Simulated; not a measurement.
# Bands by layer and vacuum level of the (110) face of SrAlSi (18-atom slab), part 2 of 2

How far below the vacuum do the levels of the (110) face of SrAlSi (18-atom slab) lie, and where along the normal do they sit?

DFT, PBEsol, plane-wave PAW, default files, scalar-relativistic.

So far. Step 2 (The crystal that the slab is cut from): The run ends at a pressure of -1.34 GPa.

## 4. Layer-resolved bands, DOS and potential (continued)

The intensity has structure finer than the step of the table below, so its rows give means over 1 eV, whole bins alone (the curve runs from -19.9 to 1.38 eV). Peaks (eV: height): Al K-beta -7.6: 28.7, -0.5: 99.7; Al K-beta, E along x -0.5: 163; Al K-beta, E along y -7.5: 44.8, -1.9: 81.9; Al K-beta, E along z -7.7: 40.2, -1.9: 69.2, -0.3: 83.0; Al L2,3 -8.2: 41.6, -5.1: 99.3, -0.3: 37.1.

Shapes are the site's partial DOS without matrix elements, which overweights lines from ligand s bands. Intensity against emission energy less the core level's binding energy, zero at the Fermi level; means over each step; 7 of 10 lines; values in % of the unpolarised maximum:

| emission energy less the core level's binding energy (eV) | Al K-beta | Al K-beta, E along x | Al K-beta, E along y | Al K-beta, E along z | Al L2,3 | Si K-beta | Si K-beta, E along x |
| --- | --- | --- | --- | --- | --- | --- | --- |
| -19 | 0.923 | 1.09 | 0.872 | 0.808 | 0.231 | 0.452 | 0.563 |
| -18 | 2.75 | 3.41 | 2.51 | 2.33 | 0.826 | 1.17 | 1.57 |
| -17 | 3.20 | 3.94 | 2.90 | 2.75 | 1.02 | 1.33 | 1.75 |
| -16 | 1.16 | 1.30 | 1.12 | 1.06 | 0.324 | 0.568 | 0.672 |
| -15 | 0.649 | 0.598 | 0.695 | 0.652 | 0.247 | 0.377 | 0.380 |
| -14 | 0.579 | 0.430 | 0.675 | 0.631 | 0.282 | 0.363 | 0.323 |
| -13 | 0.650 | 0.391 | 0.805 | 0.753 | 0.378 | 0.407 | 0.329 |
| -12 | 0.848 | 0.407 | 1.10 | 1.03 | 0.575 | 0.498 | 0.368 |
| -11 | 1.29 | 0.463 | 1.75 | 1.66 | 1.06 | 0.661 | 0.434 |
| -10 | 2.64 | 0.569 | 3.72 | 3.63 | 3.46 | 1.03 | 0.537 |
| -9 | 9.24 | 0.787 | 13.6 | 13.3 | 24.4 | 2.34 | 0.704 |
| -8 | 24.7 | 1.06 | 37.9 | 35.0 | 38.6 | 4.41 | 0.948 |
| -7 | 21.7 | 1.42 | 33.9 | 29.7 | 21.8 | 4.97 | 1.34 |
| -6 | 8.72 | 2.26 | 12.7 | 11.2 | 15.0 | 10.5 | 2.10 |
| -5 | 15.2 | 4.84 | 20.5 | 20.2 | 75.7 | 29.9 | 4.08 |
| -4 | 23.5 | 17.3 | 27.7 | 25.6 | 43.7 | 30.7 | 13.3 |
| -3 | 54.9 | 53.6 | 58.9 | 52.2 | 26.3 | 51.7 | 44.8 |
| -2 | 82.0 | 105 | 77.5 | 63.9 | 15.9 | 85.6 | 118 |
| -1 | 86.4 | 142 | 60.6 | 56.6 | 14.7 | 92.9 | 143 |
| 0 | 58.3 | 89.3 | 31.9 | 50.8 | 17.8 | 33.7 | 43.9 |

Shapes are the site's partial DOS without matrix elements, which overweights lines from ligand s bands. Emission peaks, by row:

| line | energy (eV) | height (%) |
| --- | --- | --- |
| Al K-beta | -7.65 | 28.72 |
| Al K-beta | -1.75 | 88.9 |
| Al K-beta | -0.5 | 100 |
| Al K-beta, E along x | -1.35 | 134.6 |
| Al K-beta, E along x | -0.55 | 163.2 |
| Al K-beta, E along y | -7.6 | 44.83 |
| Al K-beta, E along y | -1.95 | 81.91 |
| Al K-beta, E along y | -0.9 | 62.78 |
| Al K-beta, E along z | -7.7 | 40.3 |
| Al K-beta, E along z | -4.95 | 22.03 |
| Al K-beta, E along z | -1.9 | 69.39 |
| Al K-beta, E along z | -0.35 | 83.44 |
| Al L2,3 | -8.25 | 41.61 |
| Al L2,3 | -5.1 | 100 |
| Al L2,3 | -4.3 | 59.81 |
| Al L2,3 | -3.5 | 31.27 |
| Al L2,3 | -2.75 | 25.53 |
| Al L2,3 | -1.8 | 17.13 |
| Al L2,3 | -0.3 | 37.41 |
| Si K-beta | -5 | 32.82 |
| Si K-beta | -1.45 | 100 |
| Si K-beta, E along x | -1.35 | 175.1 |
| Si K-beta, E along y | -5.05 | 48.78 |
| Si K-beta, E along y | -1.9 | 78.38 |
| Si K-beta, E along y | -0.95 | 67.39 |
| Si K-beta, E along z | -7.25 | 7.161 |
| Si K-beta, E along z | -5 | 45.85 |
| Si K-beta, E along z | -2.75 | 57.51 |
| Si K-beta, E along z | -1.8 | 68.97 |
| Si K-beta, E along z | -0.85 | 85.69 |
| Si L2,3 | -7.8 | 98 |
| Si L2,3 | -7.25 | 100 |
| Si L2,3 | -5.05 | 15.44 |
| Si L2,3 | -4.3 | 15.86 |
| Si L2,3 | -3.5 | 12.86 |
| Si L2,3 | -2.85 | 13.4 |
| Si L2,3 | -1.8 | 7.651 |
| Si L2,3 | -0.8 | 14.64 |

Table of broadened DOS, unweighted empty DOS by E, zero at the Fermi level; read off at these points:

| E (eV) | broadened DOS, unweighted empty DOS (states/eV/cell) |
| --- | --- |
| -0.93 | 6.9e-5 |
| -0.82 | 5.1e-4 |
| -0.72 | 0.00310 |
| -0.62 | 0.0153 |
| -0.53 | 0.0615 |
| -0.42 | 0.203 |
| -0.33 | 0.551 |
| -0.23 | 1.24 |
| -0.12 | 2.34 |
| -0.03 | 3.73 |
| 0.07 | 5.12 |
| 0.17 | 6.17 |
| 0.28 | 6.76 |
| 0.38 | 6.95 |
| 0.47 | 6.95 |
| 0.57 | 6.92 |
| 0.68 | 6.94 |
| 0.78 | 7.03 |
| 0.88 | 7.19 |
| 0.97 | 7.38 |
| 1.07 | 7.53 |
| 1.18 | 7.64 |
| 1.27 | 7.74 |
| 1.38 | 7.90 |
| 1.48 | 8.19 |
| 1.57 | 8.68 |
| 1.68 | 9.38 |
| 1.77 | 10.2 |
| 1.88 | 11.1 |
| 1.98 | 11.7 |
| 2.08 | 12.1 |
| 2.17 | 12.4 |
| 2.27 | 12.7 |
| 2.38 | 13.3 |
| 2.48 | 14.0 |
| 2.58 | 14.8 |
| 2.67 | 15.5 |

Recipe: projected DOS times atomic cross section and asymmetry factor (linear light, 10° from the polarisation), occupied states only, Fermi edge at 20 K, a Lorentzian width of 0.2 eV growing by 0.05 eV per eV of binding energy, and a resolution of 0.2 eV. Each atom is damped by exp[−depth/(λ cos θ)], θ = 30° from the normal, λ from the universal curve. Curves are cut 10 eV under the photon energy, above any shell that the free atom's threshold puts out of reach, or at the lower edge of the window: 11.2 eV at 21.2 eV, 19.9 eV at 100 eV, 19.9 eV at 1486.7 eV, 19.9 eV at 5950 eV and 19.9 eV at 8047.8 eV. A star in tables and legends marks shells that hold the states left over by the projection (2.0 % of the filled ones), a stand-in for orbitals that the files don't project on. Matrix elements of the solid and inelastic losses aren't modelled, nor non-dipole terms, which matter above 3 keV.

Share of each shell in the spectrum's area (%), by photon energy:

| shell | 21.2 eV | 100 eV | 1486.7 eV | 5950 eV | 8047.8 eV |
| --- | --- | --- | --- | --- | --- |
| Al 3s | 14.5 | 10.5 | 3.7 | 3.9 | 4.1 |
| Al 3p | 3.6 | 14.1 | 0.6 | 0.1 | 0.1 |
| Sr 5s | 1.1 | 0.8 | 0.6 | 1.5 | 1.9 |
| Sr 4p | 0.0 | 19.8 | 85.8 | 86.3 | 85.1 |
| Si 3s | 14.8 | 18.1 | 6.8 | 7.7 | 8.3 |
| Si 3p | 25.4 | 36.3 | 1.9 | 0.4 | 0.3 |
| Sr 4d* | 40.0 | 0.4 | 0.5 | 0.1 | 0.1 |

Cross sections used, in Mb an electron:

| shell | 21.2 eV | 100 eV | 1486.7 eV | 5950 eV | 8047.8 eV |
| --- | --- | --- | --- | --- | --- |
| Al 3s | 0.15 | 0.053 | 3.5e-4 | 1.0e-5 | 4.3e-6 |
| Al 3p | 0.070 | 0.040 | 4.0e-5 | 3.1e-7 | 1.0e-7 |
| Sr 5s | 0.031 | 0.011 | 1.6e-4 | 1.0e-5 | 5.2e-6 |
| Sr 4p | - | 0.056 | 0.0018 | 5.6e-5 | 2.3e-5 |
| Si 3s | 0.13 | 0.076 | 5.3e-4 | 1.6e-5 | 7.1e-6 |
| Si 3p | 0.15 | 0.070 | 8.8e-5 | 7.5e-7 | 2.4e-7 |
| Sr 4d* | 2.5 | 0.023 | 2.4e-4 | 1.8e-6 | 5.6e-7 |

Regions along c: top from 15.5 to 22.8 Å, middle from 11.2 to 15.4 Å.

States with weight above 0.08 nearest the zero at Y of the zone, within the window kept, -8.0 to 3.6 eV (levels that the program groups as degenerate share a row):

| E (eV) | weight, total | weight, top | weight, middle |
| --- | --- | --- | --- |
| -1.88 | 2.00 | 0.62 | 0.76 |
| -1.45 | 2.00 | 0.18 | 1.63 |
| -1.27 | 2.00 | 0.82 | 0.36 |
| -0.92 | 2.00 | 0.90 | 0.20 |
| -0.61 | 2.00 | 0.98 | 0.04 |
| -0.54 | 2.00 | 0.81 | 0.38 |
| 0.19 | 2.00 | 0.52 | 0.96 |
| 0.78 | 2.00 | 0.70 | 0.60 |
| 1.21 | 2.00 | 0.81 | 0.37 |
| 1.71 | 2.00 | 0.46 | 1.08 |

States with weight above 0.08 nearest the zero at S of the zone, within the window kept, -8.0 to 3.6 eV (levels that the program groups as degenerate share a row):

| E (eV) | weight, total | weight, top | weight, middle |
| --- | --- | --- | --- |
| -2.22 | 2.00 | 0.48 | 1.03 |
| -1.80 | 2.00 | 0.73 | 0.53 |
| -1.69 | 2.00 | 0.72 | 0.56 |
| -0.81 | 2.00 | 0.91 | 0.17 |
| -0.63 | 2.00 | 0.58 | 0.84 |
| -0.27 | 2.00 | 0.90 | 0.20 |
| 0.14 | 2.00 | 0.86 | 0.29 |
| 0.55 | 2.00 | 0.62 | 0.75 |
| 1.37 | 2.00 | 0.50 | 1.00 |
| 2.09 | 2.00 | 0.65 | 0.70 |

The largest force component on a free atom is 0.015 eV/Å, so the atoms are at rest for these settings too. At the Fermi level the DOS is 8.32 states/eV a cell.

## 5. Density and potential on the grid

The density, the localisation function and the potential are written on the grid, to look at the bonding.

The input, input.yaml:

```yaml
crystal:
  lattice:
    - [4.77949609, 0.0, 0.0]
    - [0.0, 7.3608352582, 0.0]
    - [0.0, 0.0, 26.6244505445]
  atoms:
    - { symbol: Sr, position: [0.0, -0.0275260015, 0.7067629668] }
    - { symbol: Al, position: [0.5, 0.3332725946, 0.7043821411] }
    - { symbol: Si, position: [0.5, 0.6696493009, 0.699216668] }
    - { symbol: Sr, position: [0.0, 0.4950431293, 0.6237397668] }
    - { symbol: Al, position: [0.5, 0.8309494745, 0.6203330269] }
    - { symbol: Si, position: [0.5, 0.1682388092, 0.620684954] }
    - { symbol: Sr, position: [0.0, 0.0, 0.539904863] }
    - { symbol: Al, position: [0.5, 0.333333333, 0.539904863] }
    - { symbol: Si, position: [0.5, 0.666666667, 0.539904863] }
    - { symbol: Sr, position: [0.0, 0.5, 0.460095137] }
    - { symbol: Al, position: [0.5, 0.833333333, 0.460095137] }
    - { symbol: Si, position: [0.5, 0.166666667, 0.460095137] }
    - { symbol: Si, position: [0.5, 0.6682388092, 0.379315046] }
    - { symbol: Sr, position: [0.0, -0.0049568707, 0.3762602332] }
    - { symbol: Al, position: [0.5, 0.3309494745, 0.3796669731] }
    - { symbol: Sr, position: [0.0, 0.4724739985, 0.2932370332] }
    - { symbol: Al, position: [0.5, 0.8332725946, 0.2956178589] }
    - { symbol: Si, position: [0.5, 0.1696493009, 0.300783332] }
kpoints:
  mp_grid: { grid: [8, 6, 1] }
scf:
  occupations: { method: fermi_dirac, width: 0.05 }
  n_extra_bands: 14
hamiltonian:
  xc: pbesol
  pseudopotentials: { kind: paw }
output:
  forces: true
  write_density: true
  write_potential: true
  elf: true
  volumetric_format: npy
```

The run is started by

```console
dft run input.yaml --threads 4 --pin off --max-ram 12288MiB --backend cpu --events-out ev --progress --plain --runs-dir out
```

It took 41 s on 4 threads of Arm Neoverse V2, shared host; peak memory 2 GiB.

Electrostatic potential energy in the cb plane at fractional x = 0.500, with atoms of Al and Si within 0.2 Å of it. With pseudopotentials it is smooth inside the atoms' cores, unlike the true potential.

Ten even steps from '0' (-46 eV) to '9' (6 eV), each cell a mean:
```
99999999999999999999877899999999877789999999
99999999999999999998656679999998655679999998
99999999999999999997577668999997577668999987
99999999999999999997577668888887577668888887
99999999999999999998666678743577666678643687
99999999999999999999876787300168876787200268
99999999999999999999999997200058998987100068
99999999999999999999999998400268999997300279
99999999999999999999999999755689999998755689
99999999999999999999999999888899999999888899
99999999999999999999999999877789999999877789
99999999999999999999999998655679999998655679
99999999999999999999999997577668999987577668
99999999999999999999988887578668888887577668
99999999999999999999743477666578643577666678
99999999999999999998400058876787300168777787
99999999999999999998300048998987200058988987
99999999999999999998510168999998400268999997
99999999999999999999865689999998754689999998
99999999999999999999988899999999888899999999
```
Columns run along c (16.0 Å, from fractional 0.00 to 0.60 of the cell; values clipped at the 3rd and 97th percentile), rows up along b (7.4 Å). Atoms in or near the plane, at fractional coordinates: Al at (0.54, 0.33), Si at (0.54, 0.67), Al at (0.46, 0.83), Si at (0.46, 0.17), Si at (0.38, 0.67), Al at (0.38, 0.33), Al at (0.30, 0.83), Si at (0.30, 0.17).

Valence density in the cb plane at fractional x = 0.500, with atoms of Al and Si within 0.2 Å of it. It is the smooth field of the valence electrons, not physical close to the nuclei.

Ten even steps from '0' (0.00 e/Å³) to '9' (0.45 e/Å³), each cell a mean:
```
00000012356653211112467643111112466642110000
00000012333443211122333343211123433333211110
00000012321234333334321134333334311234333221
00000013321245566666521246666666411256666542
00000013432357887898642368987898632468988863
00000012344457973598654468963698644579954774
00000001223346851377533347841487433457721574
00000001111224775675321235765675322236765763
00000000011113589974211123699963211124799852
00000000000012478853210113579752111123588742
00000000000112356643111112467642111123466542
00000000111123343343211123433333211123443332
00000001123334421134333334321234333334321133
00000012356666521146666666521246666665421133
00000013688898742358997898632368987887632343
00000013774489754458973698643468963697544432
00000013762278543346851387533347841486433321
00000013675676422224765675321235765675221111
00000012589975311113689974211124699863111100
00000002468863211112479853110113578742110000
```
Columns run along c (16.0 Å, from fractional 0.16 to 0.76 of the cell), rows up along b (7.4 Å). Atoms in or near the plane, at fractional coordinates: Al at (0.70, 0.33), Si at (0.70, 0.67), Al at (0.62, 0.83), Si at (0.62, 0.17), Al at (0.54, 0.33), Si at (0.54, 0.67), Al at (0.46, 0.83), Si at (0.46, 0.17), Si at (0.38, 0.67), Al at (0.38, 0.33), Al at (0.30, 0.83), Si at (0.30, 0.17).

ELF in the cb plane at fractional x = 0.500, with atoms of Al and Si within 0.2 Å of it. It is the smooth field of the valence electrons, not physical close to the nuclei.

Values, 11 rows by 16 columns, each cell a mean:
```
0.00 0.00 0.00 0.00 0.01 0.09 0.41 0.65 0.63 0.37 0.18 0.44 0.60 0.41 0.17 0.39
0.00 0.00 0.00 0.00 0.06 0.38 0.78 0.41 0.26 0.61 0.58 0.46 0.11 0.54 0.55 0.61
0.00 0.00 0.00 0.01 0.14 0.64 0.93 0.68 0.47 0.80 0.63 0.78 0.24 0.83 0.60 0.85
0.00 0.00 0.00 0.01 0.12 0.58 0.90 0.87 0.63 0.62 0.41 0.73 0.49 0.73 0.36 0.70
0.00 0.00 0.00 0.00 0.04 0.23 0.51 0.48 0.29 0.62 0.67 0.53 0.22 0.56 0.65 0.59
0.00 0.00 0.00 0.00 0.01 0.05 0.16 0.17 0.14 0.60 0.84 0.42 0.11 0.47 0.85 0.52
0.00 0.00 0.00 0.00 0.01 0.12 0.45 0.59 0.42 0.37 0.26 0.45 0.34 0.41 0.23 0.38
0.00 0.00 0.00 0.00 0.03 0.31 0.78 0.88 0.72 0.51 0.18 0.78 0.68 0.73 0.12 0.64
0.00 0.00 0.00 0.00 0.03 0.29 0.79 0.79 0.50 0.76 0.47 0.80 0.43 0.82 0.46 0.81
0.00 0.00 0.00 0.00 0.01 0.11 0.56 0.69 0.47 0.62 0.37 0.61 0.42 0.62 0.36 0.62
0.00 0.00 0.00 0.00 0.00 0.03 0.30 0.78 0.81 0.47 0.14 0.57 0.84 0.52 0.13 0.47
```
Columns run along c (16.0 Å, from fractional 0.00 to 0.60 of the cell), rows up along b (7.4 Å). Atoms in or near the plane, at fractional coordinates: Al at (0.54, 0.33), Si at (0.54, 0.67), Al at (0.46, 0.83), Si at (0.46, 0.17), Si at (0.38, 0.67), Al at (0.38, 0.33), Al at (0.30, 0.83), Si at (0.30, 0.17).

## 6. Maps in the surface zone

Analysers record intensity over the zone at fixed energy, so the same weights are taken on a square grid of wave vectors.

input.yaml, as its differences from that of step 5:

```diff
@@ -28,3 +28,3 @@
   occupations: { method: fermi_dirac, width: 0.05 }
-  n_extra_bands: 14
+  n_extra_bands: 26
 hamiltonian:
@@ -34,5 +34,20 @@
   forces: true
-  write_density: true
   write_potential: true
-  elf: true
-  volumetric_format: npy
+  volumetric_format: []
+  eigenstates:
+    kpoints:
+      - [0.3800455, 0.0452166, 0.0]
+      - [0.4317083, 0.0452166, 0.0]
+      - [0.4833712, 0.0452166, 0.0]
+      - [-0.4649659, 0.0452166, 0.0]
+      - [-0.413303, 0.0452166, 0.0]
+      - [-0.3616402, 0.0452166, 0.0]
+      # [... 161 more points ...]
+      - [-0.0516629, 0.0, 0.0]
+      - [0.0, 0.0, 0.0]
+    e_range: [-3.0, 1.5]
+    unfold:
+      supercell_matrix: [[1, 0, 0], [0, 1, 0], [0, 0, 1]]
+      layers:
+        axis: 3
+        edges: [0.149412, 0.41988, 0.41998, 0.580194, 0.580294, 0.856999]
```

It took 9.8 min on 4 threads; peak memory 6.6 GiB.

A(k, E = +0.00 eV), top over kx and ky. Zero: Fermi level; centre [0, 0, 0]; axes [1, 0, 0], [0, 1, 0].

Values in eV⁻¹, 12 rows by 16 columns, each cell a mean:
```
1.10 1.17 1.14 1.17 1.97 1.86 1.42 1.41 1.41 1.42 1.86 1.97 1.17 1.14 1.17 1.10
2.12 2.08 2.12 2.08 2.05 1.59 1.16 1.17 1.17 1.16 1.59 2.05 2.08 2.12 2.08 2.12
1.50 2.00 1.87 1.25 1.31 1.08 0.79 0.88 0.88 0.79 1.08 1.31 1.25 1.87 2.00 1.50
1.54 1.95 1.86 1.30 1.34 1.09 0.80 0.89 0.89 0.80 1.09 1.34 1.30 1.86 1.95 1.54
2.08 2.04 2.09 2.02 2.05 1.60 1.17 1.17 1.17 1.17 1.60 2.05 2.02 2.09 2.04 2.08
1.10 1.17 1.14 1.17 1.97 1.86 1.41 1.41 1.41 1.41 1.86 1.97 1.17 1.14 1.17 1.10
1.10 1.17 1.14 1.17 1.97 1.86 1.41 1.41 1.41 1.41 1.86 1.97 1.17 1.14 1.17 1.10
2.08 2.04 2.09 2.02 2.05 1.60 1.17 1.17 1.17 1.17 1.60 2.05 2.02 2.09 2.04 2.08
1.54 1.95 1.86 1.30 1.34 1.09 0.80 0.89 0.89 0.80 1.09 1.34 1.30 1.86 1.95 1.54
1.50 2.00 1.87 1.25 1.31 1.08 0.79 0.88 0.88 0.79 1.08 1.31 1.25 1.87 2.00 1.50
2.12 2.08 2.12 2.08 2.05 1.59 1.16 1.17 1.17 1.16 1.59 2.05 2.08 2.12 2.08 2.12
1.10 1.17 1.14 1.17 1.97 1.86 1.42 1.41 1.41 1.42 1.86 1.97 1.17 1.14 1.17 1.10
```
Columns: kx (Å⁻¹) from -0.815 to 0.815; rows upwards: ky (Å⁻¹) from -0.815 to 0.815.

A(k, E = -0.50 eV), top over kx and ky. Zero: Fermi level; centre [0, 0, 0]; axes [1, 0, 0], [0, 1, 0].

Ten even steps from '_' (0.98 eV⁻¹) to '@' (3.34 eV⁻¹):
```
============--::::--==******==--::::--============
==********==::____..--**%%**--..____::==********==
--++****==::..______::++##++::______..::==****++--
::::----::::::......--**##**--......::::::----::::
----------==--::::--==**%%**==--::::--==----------
++========++======++**%%@@%%**++======++========++
**==----++**++++++++**%%@@%%**++++++++**++----==**
==--------====------++##%%##++------====--------==
--::::::::--::..::::--**%%**--::::..::--::::::::--
::--====--::..______::++##++::______..::--====--::
==**####**--..______::**##**::______..--**####**==
==++++++++==--....::==######==::....--==++++++++==
==============::::--==++++++==--::::==============
==++++++++==--....::==######==::....--==++++++++==
==**####**--..______::**##**::______..--**####**==
::--====--::..______::++##++::______..::--====--::
--::::::::--::..::::--**%%**--::::..::--::::::::--
==--------====------++##%%##++------====--------==
**==----++**++++++++**%%@@%%**++++++++**++----==**
++========++======++**%%@@%%**++======++========++
----------==--::::--==**%%**==--::::--==----------
::::----::::::......--**##**--......::::::----::::
--++****==::..______::++##++::______..::==****++--
==********==::____..--**%%**--..____::==********==
============--::::--==******==--::::--============
```
Columns: kx (Å⁻¹) from -0.815 to 0.815; rows upwards: ky (Å⁻¹) from -0.815 to 0.815.

In the map at +0.00 eV the intensity peaks 0.61 Å⁻¹ from the map's centre (the map runs past the first zone), and 97 % of the points pass 30 % of that peak; the grid step of 0.07 Å⁻¹ is coarse against sharp contours.

## 7. Summary of results

| Quantity | Value |
| --- | --- |
| work function | 3.80 eV |

In words: The Fermi level of the (110) face of SrAlSi (18-atom slab) lies 3.80 eV below the vacuum. Only the strongest levels a point were stored, too few to count surface states. At 21.2 eV the valence spectrum has its highest listed peaks within 10.8 eV at 0.8 eV (Sr 4d*), 5.0 eV (mixed, Al 3s leading), 7.2 eV (Si 3s) and 7.8 eV (Si 3s). At 1486.7 eV the valence spectrum has its highest listed peaks within 13 eV at 0.8 eV (mixed, Si 3p leading), 1.8 eV (mixed, Si 3p leading), 5.1 eV (Al 3s), 7.3 eV (Si 3s) and 7.8 eV (Si 3s), and the deeper Sr 4p line at 17.4 eV is higher still (without the spin–orbit splitting that a measurement shows). The shell named is the one with most of the intensity, cross sections included, not always the one with most states there. The structure comes from a computed Materials Project entry, not from a measurement. The slab's own atoms span 11.0 Å, so bulk bands appear as a few quantum-well levels, and states of the two faces can mix.

[Logs are printed without paths, hosts, clocks, repeated set-up lines and the standing remarks that a program may print on its own settings, such as how far it seeks lower states.]

[Hosts, paths, dates, database ids (printed as entryN), source tags and the programs' standing remarks are cut or masked in the printed files.]

[Maps of the electrostatic potential energy from the program leave out the sawtooth potential of an applied field or a dipole correction, so their vacuum need not be flat; work functions include it.]
